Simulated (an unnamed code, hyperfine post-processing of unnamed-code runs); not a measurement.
# LiFeSi2O6 (Pyroxene-ideal): paramagnetic NMR shifts, part 2 of 2

How far does Fe shift the 7Li, 29Si and 17O resonances of LiFeSi2O6 (Pyroxene-ideal) at 298 K?

DFT, PBEsol+U, plane-wave PAW, default files, collinear spin, scalar-relativistic.

So far. Step 2 (Saturated spin state): Spin density in the ab plane of the conventional cell at fractional z = 0.237, with atoms of Fe and Si and Li within 0.2 Å of it.

**3. Reversing single moments**

Above the ordering point the moments are not free: their couplings set the Weiss constant, which scales every shift. Reversing one ion measures these couplings, and shows at once how much of each shift that ion sends.

File input.yaml:

```yaml
crystal:
  lattice:
    - [4.8475, -4.4595, 0.0]
    - [4.8475, 4.4595, 0.0]
    - [-1.8368439585, 0.0, 4.8102188383]
  atoms:
    - { symbol: Fe, position: [0.8933947668, 0.1066052332, 0.25], spin: -3.9 }
    - { symbol: Fe, position: [0.1066052332, 0.8933947668, 0.75], spin: 3.9 }
    - { symbol: Si, position: [0.390839109, 0.2102376542, 0.2630366553] }
    - { symbol: Si, position: [0.7897623458, 0.609160891, 0.2369633447] }
    - { symbol: Si, position: [0.609160891, 0.7897623458, 0.7369633447] }
    - { symbol: Si, position: [0.2102376542, 0.390839109, 0.7630366553] }
    - { symbol: O, position: [0.3786648247, 0.3414522156, 0.0330477384] }
    - { symbol: O, position: [0.6585477844, 0.6213351753, 0.4669522616] }
    - { symbol: O, position: [0.6213351753, 0.6585477844, 0.9669522616] }
    - { symbol: O, position: [0.3414522156, 0.3786648247, 0.5330477384] }
    - { symbol: O, position: [0.6259843595, 0.1156043629, 0.3466776366] }
    - { symbol: O, position: [0.8843956371, 0.3740156405, 0.1533223634] }
    - { symbol: O, position: [0.3740156405, 0.8843956371, 0.6533223634] }
    - { symbol: O, position: [0.1156043629, 0.6259843595, 0.8466776366] }
    - { symbol: O, position: [0.201782093, 0.0356385559, 0.1502687535] }
    - { symbol: O, position: [0.9643614441, 0.798217907, 0.3497312465] }
    - { symbol: O, position: [0.798217907, 0.9643614441, 0.8497312465] }
    - { symbol: O, position: [0.0356385559, 0.201782093, 0.6502687535] }
    - { symbol: Li, position: [0.2420667035, 0.7579332965, 0.25] }
    - { symbol: Li, position: [0.7579332965, 0.2420667035, 0.75] }
magnetization:
  spin_polarized: true
kpoints:
  mp_grid: { grid: [4, 4, 5] }
scf:
  lower_state_search: "off"
  occupations: { method: fermi_dirac, width: 0.02 }
hamiltonian:
  xc: pbesol
  hubbard: [{ species: Fe, l: d, u_eff: 5.3 }]
output:
  efg:
    contact_densities: true
    quadrupole_moments_barn: { O: -0.02558, Li: -0.0401 }
  forces: false
```

Started as:

```sh
> dft run input.yaml --threads 4 --pin off --max-ram 16384MiB --backend cpu --events-out ev --progress --plain --runs-dir out
```

Output:

```text
[a pick of lines, long numbers rounded; other set-up, energy and force rows are left out]
[...]
atom   1  Fe V_zz =    -3.405342   η = 0.3345   by run symmetry: allowed
[...]
atom   2  Fe V_zz =    -3.405355   η = 0.3345   by run symmetry: allowed
[...]
atom   3  Si V_zz =    -1.946224   η = 0.3063   by run symmetry: allowed
[...]
atom   4  Si V_zz =    -1.946224   η = 0.3063   by run symmetry: allowed
[...]
atom   5  Si V_zz =    -1.946219   η = 0.3063   by run symmetry: allowed
[...]
atom   6  Si V_zz =    -1.946219   η = 0.3063   by run symmetry: allowed
[...]
atom   7  O  V_zz =    +8.114316   η = 0.2099   by run symmetry: allowed   C_q = -5.0189 MHz
[...]
atom   8  O  V_zz =    +8.114316   η = 0.2099   by run symmetry: allowed   C_q = -5.0189 MHz
[...]
atom   9  O  V_zz =    +8.114318   η = 0.2099   by run symmetry: allowed   C_q = -5.0189 MHz
[...]
atom  10  O  V_zz =    +8.114318   η = 0.2099   by run symmetry: allowed   C_q = -5.0189 MHz
[...]
atom  11  O  V_zz =    +6.560471   η = 0.2159   by run symmetry: allowed   C_q = -4.0578 MHz
[...]
atom  12  O  V_zz =    +6.560471   η = 0.2159   by run symmetry: allowed   C_q = -4.0578 MHz
[...]
atom  13  O  V_zz =    +6.560490   η = 0.2159   by run symmetry: allowed   C_q = -4.0578 MHz
[...]
atom  14  O  V_zz =    +6.560490   η = 0.2159   by run symmetry: allowed   C_q = -4.0578 MHz
[...]
atom  15  O  V_zz =    -4.923998   η = 0.9460   by run symmetry: allowed   C_q = +3.0456 MHz
[...]
atom  16  O  V_zz =    -4.923998   η = 0.9460   by run symmetry: allowed   C_q = +3.0456 MHz
[...]
atom  17  O  V_zz =    -4.923993   η = 0.9460   by run symmetry: allowed   C_q = +3.0456 MHz
[...]
atom  18  O  V_zz =    -4.923993   η = 0.9460   by run symmetry: allowed   C_q = +3.0456 MHz
[...]
atom  19  Li V_zz =    -0.186271   η = 0.2473   by run symmetry: allowed   C_q = +0.1806 MHz
[...]
atom  20  Li V_zz =    -0.186269   η = 0.2473   by run symmetry: allowed   C_q = +0.1806 MHz
[...]
Occupation matrices written to <dir>
```

Elapsed: 37 s, on 4 threads of Arm Neoverse V2, shared host; peak memory 1.3 GiB.

The parallel state has -18532.1511 eV at zero smearing. Each flip reverses one ion with all its periodic images. It gives an energy and, by half the change of the contact field, the share of that set of ions in each shift at 298 K (ppm; atoms of one site can get unlike shares):

| atom reversed | energy (eV) | change (meV) | Li | Si | O(1) | O(2) | O(3) |
| --- | --- | --- | --- | --- | --- | --- | --- |
| Fe1 | -18532.1744 | -23.2 | 22 / 712 | 2140 / 7680 | 747 / 797 | 693 / 30800 | 18600 / 21400 |

In mean-field theory Θ = ΔE (S + 1) / (6 S k_B): Θ = -63 K. Couplings between an ion and its own images are missing, but in this cell they lie beyond the nearest magnetic neighbours. Θ = 0 is used for the shifts.

**4. Cost against result**

Spin transfer to the ligands hangs on how far the functional delocalises the open shell, so other levels show how much the fields depend on it.

Contact fields (T) with all moments parallel; times on 4 threads of Arm Neoverse V2, shared host.

```csv
level,moment (μB),time,Li,Si,O(1),O(2),O(3)
PBEsol +U Fe 5.3 eV,10.00,41 s,0.140,1.87,0.294,5.98,7.60
PBEsol +U Fe 3 eV,10.00,23 s,0.177,2.03,0.344,6.57,8.19
PBEsol,10.00,23 s,0.231,2.27,0.427,7.33,8.96
```

**5. Shifts at temperature**

The shift is δ = B · g μB (S + 1) / (3 k_B (T − Θ)) with g = 2; at 298 K and Θ = 0 K one tesla gives 5260 ppm. The anisotropy is a sum over point dipoles on the Fe ions, scaled alike; on atoms bound to Fe, spin in their own p shell adds an anisotropy that this leaves out.

```csv
site,nucleus,δ_iso (ppm),with the calculated Θ,reduced anisotropy (ppm),asymmetry
Li,7Li,734,606,-2400,0.66
Si,29Si,9830,8120,2100,0.51
O(1),17O,1540,1270,-1110,0.58
O(2),17O,31500,26000,6920,0.22
O(3),17O,40000,33000,-5490,0.74
```

The reduced anisotropy is δ_zz − δ_iso, with zz the principal value farthest from δ_iso. The Weiss constant adds its own doubt: exchange couplings from semilocal functionals with a U can miss even their sign, and a Θ lower by 100 K would lower every shift by 25 %.

7Li MAS at 9.4 T (155.6 MHz), 40 kHz, 298 K; contact and dipolar shift alone, no orbital or quadrupolar part; lines under 1.5 % of the strongest are left out. Lines of the NMR spectrum (strongest = 100):

```csv
position (ppm),label,intensity
-2094.2,Li -11,2.3
-1837.1,Li -10,6.5
-1579.9,Li -9,16
-1322.8,Li -8,31
-1065.6,Li -7,47
-808.5,Li -6,54
-551.3,Li -5,42
-294.2,Li -4,40
-37.0,Li -3,56
220.1,Li -2,56
477.2,Li -1,52
734.4,Li centre,84
991.5,Li +1,100
1248.7,Li +2,95
1505.8,Li +3,78
1763.0,Li +4,62
2020.1,Li +5,75
2277.3,Li +6,56
2534.4,Li +7,30
2791.6,Li +8,12
3048.7,Li +9,4.2
```

29Si MAS at 9.4 T (79.6 MHz), 40 kHz, 298 K; contact and dipolar shift alone, no orbital or quadrupolar part; lines under 1.5 % of the strongest are left out. NMR lines, with heights relative to the strongest:

```
position (ppm)      label  intensity
        7818.1      Si -4        4.6
        8320.7      Si -3         18
        8823.4      Si -2         57
        9326.1      Si -1        100
        9828.7  Si centre         57
       10331.4      Si +1         37
       10834.1      Si +2         49
       11336.7      Si +3         29
       11839.4      Si +4         12
       12342.1      Si +5        3.4
```

**6. Results**

```yaml
spin_of_fe: 2.50
weiss_constant_mean_field_rough_not_used: -63 K
7li_contact_shift_at_298_k_theta_0_k: 734 ppm
29si_contact_shift_at_298_k_theta_0_k: 9830 ppm
17o_contact_shift_at_298_k_theta_0_k: 1540, 31500, 40000 ppm
```

In words: At 298 K the Fe moments shift 7Li on Li by 734 ppm, 29Si on Si by 9830 ppm, 17O on O(1) by 1540 ppm, 17O on O(2) by 31500 ppm and 17O on O(3) by 40000 ppm, scaled with a pure Curie law. No measured Weiss constant is at hand, and the one from single flips is too rough to scale with, so the shifts are given for a pure Curie law; each 30 K of Θ would move them by about 10 %. The calculated Θ of -63 K would multiply them by 0.83. Over the levels shown that keep the moment, the field at Li runs from 0.140 T (PBEsol +U Fe 5.3 eV) to 0.231 T (PBEsol). 1 further run of this session (trial settings, or flips that did not finish) is not shown. All this holds only well above the ordering temperature and the strongest exchange, neither of which is computed. The orbital (chemical) shift and the pseudocontact shift from g anisotropy are not included. For anions bound to the magnetic ion the point-dipole anisotropy lacks the spin in their own p orbitals, and their lines are broad and relax fast. On O(1) total and valence fields differ by over a quarter of the total (by up to 0.44 times the total); that core part hangs on the functional and on the program's treatment of the cores, and where it exceeds the total neither size nor sign of the shift is settled. The dipole sum is for a spherical crystallite; bulk susceptibility, which broadens real lines, and quadrupolar couplings are left out.

[Logs are printed without paths, hosts, clocks, repeated set-up lines and the standing remarks that a program may print on its own settings, such as how far it seeks lower states.]

[Hosts, paths, dates, database ids (printed as entryN), source tags and the programs' standing remarks are cut or masked in the printed files.]
